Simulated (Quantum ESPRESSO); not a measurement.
## LiCl: heat capacity C_V against temperature, fitted and tested on a withheld row

The database entry behind the starting cell differs from later determinations by our own check (0.1 to 0.3 % short, probably kX units), so it need not match the best structure at ambient conditions.

System: LiCl, 1 Li and 1 Cl in the cell, space group Fm-3m. Cell as run: a = 3.642, b = 3.642, c = 3.642 Å, angles 60.0, 60.0, 60.0°, 2 atoms. From the study “LiCl (Fm-3m): phonons by linear response”.

Method: DFT PBE, scalar-relativistic, plane waves, PseudoDojo norm-conserving pseudopotentials (Quantum ESPRESSO 7.5). Settings shared by all rows: cutoff 81 Ry, 8×8×8 k-mesh, fixed occupations, 4×4×4 q-mesh, acoustic sum rule “simple”, DOS mesh 15×15×15. These are harmonic frequencies at zero temperature: anharmonic shifts and linewidths and thermal expansion are left out.

Harmonic thermodynamic functions per atom, summed over the density of states scaled to three modes an atom; melting is ignored.

Computed values, one withheld:

```
temperature (K)  heat capacity C_V (J/mol-atom/K)
              0                              0.00
             50                              5.62
            100                             14.92
            200                             21.46
            300                             23.27
            400                                 ?
            500                             24.31
            600                             24.50
            700                             24.62
            800                             24.69
            900                             24.75
           1000                             24.78
```

Q: Fit the rows given and predict the heat capacity C_V at temperature = 400 K.

**Law.** At high temperature the harmonic heat capacity approaches 3R as C_V = 3R (1 − Θ²/20T² + b/T⁴), a parabola in 1/T², with Θ the second-moment Debye temperature. Only rows above 0.85 × 3R are used. In symbols, C_V = c0 + c1 w + c2 w², w = 10⁴/T², with heat capacity C_V in J/mol-atom/K.

**Fit.** Least squares on 8 rows gives c0 = 24.9396, c1 = -15.953 and c2 = 8.143.

```
temperature (K)         w  computed     fit  computed − fit
            200      0.25     21.46  21.460           0.000
            300   0.11111     23.27  23.268           0.002
            500      0.04     24.31  24.315          -0.005
            600  0.027778     24.50  24.503          -0.003
            700  0.020408     24.62  24.617           0.003
            800  0.015625     24.69  24.692          -0.002
            900  0.012346     24.75  24.744           0.006
           1000      0.01     24.78  24.781          -0.001
```

The intercept, 24.94, stands against 3R = 24.94 J/(mol K). From the linear term, Θ = √(−20 × 10⁴ c1 / c0) = 358 K.

**Prediction.** At temperature = 400 K, w = 0.0625, so the law predicts 23.974 J/mol-atom/K. The computed value is 23.97 J/mol-atom/K, within one unit of its last digit of the prediction. The row lies between fitted rows, so this is an interpolation. The miss is of the size of the rounding of the printed values.

Wall times in the study that this comes from, which may hold more runs than are used here (PBE, LiCl, 2 atoms, k-mesh 8×8×8, cutoff 81 Ry), on shared hosts:

| program | run | q-mesh | hardware | wall time |
| --- | --- | --- | --- | --- |
| Quantum ESPRESSO's pw.x | SCF | – | 4 MPI ranks of Arm Neoverse V2 | 3.5 s |
| Quantum ESPRESSO's ph.x | phonons by linear response | 4×4×4 | 4 MPI ranks of Arm Neoverse V2 | 15 min |
| Quantum ESPRESSO's matdyn.x | phonon density of states | 4×4×4 | 1 thread of Arm Neoverse V2 | 3 s |

Each time is that of one step. Some steps read the files of earlier runs, which need not all be listed here.

[Host names and launcher messages were left out of these logs when they were recorded.]

[Logs are printed without paths, hosts, clocks, repeated set-up lines and the standing remarks that a program may print on its own settings, such as how far it seeks lower states.]

[Hosts, paths, dates, database ids (printed as entryN), source tags and the programs' standing remarks are cut or masked in the printed files.]
